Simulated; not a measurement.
# Screening in HgS (Cinnabar), part 2 of 2

Aim: the electronic dielectric constant of HgS (Cinnabar) by perturbation theory, a sum over states and the RPA step of G0W0.

Linear response on PBE, plane waves, PAW. Known limits of the many-body steps: not at the basis limit; no spin-orbit coupling.

So far. Step 2 (Response to a homogeneous field): One over ε∞ averages 0.12, well under the quarter of exact exchange in PBE0, which by this rule of thumb may open the gap too far. Step 3 (Independent-particle spectrum): The sum gives ε∞ = 8.68 and 10.27 without local fields.

### Step 3. Independent-particle spectrum (continued)

Level of this step: independent-particle optics on PBE, plane waves, PAW.

Independent particles, no local fields, Gaussian width 0.2 eV. ε₁ against photon energy:

| photon energy (eV) | xx=yy | zz |
| --- | --- | --- |
| 0.0 | 8.63 | 10.2 |
| 0.5 | 8.74 | 10.4 |
| 1.0 | 9.11 | 10.9 |
| 1.5 | 9.95 | 12.2 |
| 2.0 | 11.1 | 14.0 |
| 2.5 | 14.5 | 19.6 |
| 3.0 | 15.0 | 16.9 |
| 3.5 | 10.6 | 8.26 |
| 4.0 | 6.19 | 2.78 |
| 4.5 | -0.0301 | 1.82 |
| 5.0 | 0.674 | -2.88 |
| 5.5 | 1.51 | -2.02 |
| 6.0 | -1.19 | -4.14 |
| 6.5 | -1.82 | -1.64 |
| 7.0 | -0.878 | 0.0561 |
| 7.5 | -0.774 | -0.745 |
| 8.0 | -0.685 | -1.18 |
| 8.5 | -0.130 | -0.496 |
| 9.0 | -0.286 | -0.0364 |
| 9.5 | -0.347 | -0.990 |
| 10.0 | -0.671 | -1.02 |
| 10.5 | -0.339 | -0.657 |
| 11.0 | -0.186 | -0.353 |
| 11.5 | -0.196 | -0.434 |
| 12.0 | -0.290 | -0.505 |
| 12.5 | -0.128 | -0.385 |
| 13.0 | -0.127 | -0.423 |
| 13.5 | -0.331 | -0.431 |
| 14.0 | 0.0463 | -0.0669 |
| 14.5 | 0.190 | 0.229 |
| 15.0 | 0.139 | 0.267 |
| 15.5 | 0.152 | 0.445 |
| 16.0 | 0.279 | 0.353 |
| 16.5 | 0.277 | 0.317 |
| 17.0 | 0.259 | 0.211 |
| 17.5 | 0.299 | 0.299 |
| 18.0 | 0.482 | 0.424 |
| 18.5 | 0.465 | 0.399 |
| 19.0 | 0.442 | 0.333 |
| 19.5 | 0.439 | 0.340 |
| 20.0 | 0.461 | 0.371 |
| 20.5 | 0.476 | 0.389 |
| 21.0 | 0.522 | 0.478 |
| 21.5 | 0.503 | 0.527 |
| 22.0 | 0.485 | 0.530 |
| 22.5 | 0.513 | 0.528 |
| 23.0 | 0.603 | 0.551 |
| 23.5 | 0.638 | 0.602 |
| 24.0 | 0.651 | 0.654 |
| 24.5 | 0.662 | 0.704 |
| 25.0 | 0.717 | 0.683 |

### Step 4. RPA screening from the G0W0 run

Now the one-shot GW correction: screening in the RPA, then the self-energy of the levels asked for.

This step: G0W0 on PBE, plane waves, PAW.

The input, input.yaml:

```yaml
crystal:
  lattice:
    - [4.145, 0.0, 0.0]
    - [-2.0725, 3.5896752987, 0.0]
    - [0.0, 0.0, 9.496]
  atoms:
    - { symbol: Hg, position: [0.7198, 0.0, 0.6666666667] }
    - { symbol: Hg, position: [0.0, 0.7198, 0.3333333333] }
    - { symbol: Hg, position: [0.2802, 0.2802, 0.0] }
    - { symbol: S, position: [0.4889, 0.0, 0.1666666667] }
    - { symbol: S, position: [0.0, 0.4889, 0.8333333333] }
    - { symbol: S, position: [0.5111, 0.5111, 0.5] }
kpoints:
  mp_grid: { grid: [6, 6, 2] }
hamiltonian:
  xc: pbe
scf:
  occupations: { method: fixed }
gw:
  n_empty_bands: 907
  ecut_chi: 200.0
  qp_bands: [v2, c2]
  qp_kpoints: band_edges
  screening: { model: contour_deformation }
```

Run with:

```
dft run input.yaml --threads 3 --pin off --max-ram 92160MiB --backend cuda --events-out ev --progress --plain --runs-dir out --devices 1 --max-vram 13GiB  # rebuilt from the run's record
```

Numbers of over 12 decimals in the logs are rounded to 6 here.

What it wrote:

```text
GPUs: using 1 of 1 available (devices: 1).
[...]
GPU FFT provider: cuFFT
GPU libraries: cuBLAS 13.8.2, cuFFT 12.4.0, cuSOLVER 12.3.4
Crystal: 6 atoms, lattice volume = 141.293 Å³
Basis set: ecut = 420 eV, 2683 PW (Γ)
Bands: 47, of which v1, the nominal top of the filled ones, is band 39 counted from 1 (38 counted from 0)
Symmetry: 6 space group operations
[...]
k-points: 14 of 72 (time reversal used)
[...]
1    41     11.2644   -13.4965    -3.6903   -17.3633  0.7701    11.4413    11.4409  root
[...]
12    38      8.1071   -20.1181     2.1634   -17.2394  0.7434     7.3811     7.3918  root
    12    39      8.1071   -20.1181     2.1634   -17.2394  0.7434     7.3811     7.3918  root
    12    40     11.3863   -10.5170    -3.9477   -14.6247  0.7851    11.5466    11.5463  root
    12    41     11.7091   -10.4553    -4.0236   -14.6674  0.7756    11.8982    11.8976  root
[key lines of the parts left out:]
SCF converged after 6 iterations
Free energy (F): -44147.268770 eV
Fermi energy:    8.896247 eV
```

Wall time 2.7 min (1 × NVIDIA H100 80GB HBM3 (shared by 6 runs) with 3 threads of AMD EPYC 7R13 (Zen 3), shared host); peak memory 3.5 GiB.

This step gave:

```
bands summed                                 : 946
RPA ε∞ on this mesh (eigenvalues)            : 7.292, 7.292, 9.527
plane waves in the screening matrix          : 897
G0W0 gap on the mesh                         : 2.235 eV
k of the valence top                         : 0, 0, 0
k of the conduction bottom                   : 0, 0, 0
starting gap on the mesh                     : 1.448 eV
least direct G0W0 gap on the computed points : 2.235 eV
```

The gap on the mesh goes from 1.45 eV to 2.24 eV, a correction of +0.79 eV. Between the two edge states, bare exchange in place of the xc potential would open the gap by 5.83 eV, and correlation takes back 5.04 eV.

Mean over the mesh in bins of 0.25 1/Å. The static inverse dielectric function, diagonal by length of q+G:

length of q+G (Å⁻¹), static inverse dielectric function, diagonal and a bar from the least value:
```
     0.30      0.156 
     0.53      0.206 ##
     1.03      0.343 #######
     1.27      0.411 #########
     1.51      0.476 ############
     2.00      0.608 ################
     2.25      0.665 ##################
     2.50      0.715 ####################
     3.02      0.795 #######################
     3.26      0.825 ########################
     3.50      0.850 #########################
     4.00      0.893 ###########################
     4.25      0.909 ###########################
     4.50      0.924 ############################
     5.00      0.946 ############################
     5.25      0.954 #############################
     5.50      0.961 #############################
     6.00      0.972 #############################
     6.25      0.976 ##############################
     6.50      0.980 ##############################
     7.00      0.986 ##############################
     7.19      0.988 ##############################
```

### Step 5. The values together

Times are wall times on 1 × NVIDIA H100 80GB HBM3 (shared by 6 runs) with 3 threads of AMD EPYC 7R13 (Zen 3), shared host, good to a factor of about two.

| method | mesh | ε∞, low | middle | high | mean | time |
| --- | --- | --- | --- | --- | --- | --- |
| perturbation theory (local fields and xc kernel) | 6×6×2 (response on 256 points) | 7.74 | 7.74 | 9.69 | 8.39 | 40 s |
| sum over states (no local fields) | 6×6×4 | 8.68 | 8.68 | 10.27 | 9.21 | 45 s |
| RPA with local fields, on the GW mesh | 6×6×2 | 7.29 | 7.29 | 9.53 | 8.04 | 2.7 min |

### Step 6. Summary of results

```
perturbation theory (local fields and xc kernel) : 7.74, 7.74, 9.69
sum over states (no local fields)                : 8.68, 8.68, 10.27
RPA with local fields, on the GW mesh            : 7.29, 7.29, 9.53
```

In words: Mean Born effective charge: Hg1 2.02, S4 -2.02 e. Distinct peaks of the ε₂ (xx=yy) stand at 4.0 and 5.9 eV; the one at 4 eV is strongest. The loss function (xx=yy) has its highest peak at 17.5 eV. The sum without local fields gives 9.21 in the mean against 8.39 by perturbation theory; local fields lower ε∞ and the xc kernel gives part of it back, though the sum also carries the error of its own mesh. The RPA values on the 6×6×2 mesh average 0.96 times those of perturbation theory (means 8.04 and 8.39, which can hide unlike anisotropies). Without the xc kernel RPA should lie a little lower, as the mean does. Ions are clamped, so the lattice part of the static constant is not in these numbers.

[Paths, hosts, dates, memory and timing lines, banners, echoed tables and standing remarks are left out of the program output.]

[Logs are printed without paths, hosts, clocks, repeated set-up lines and the standing remarks that a program may print on its own settings, such as how far it seeks lower states.]

[Runs of the session that timed out or met a known fault of the program may be left out.]

[Cells called generated may have been cut or substituted from an entry of the Crystallography Open Database or the Materials Project.]

[Hosts, paths, dates, database ids (printed as entryN), source tags and the programs' standing remarks are cut or masked in the printed files.]
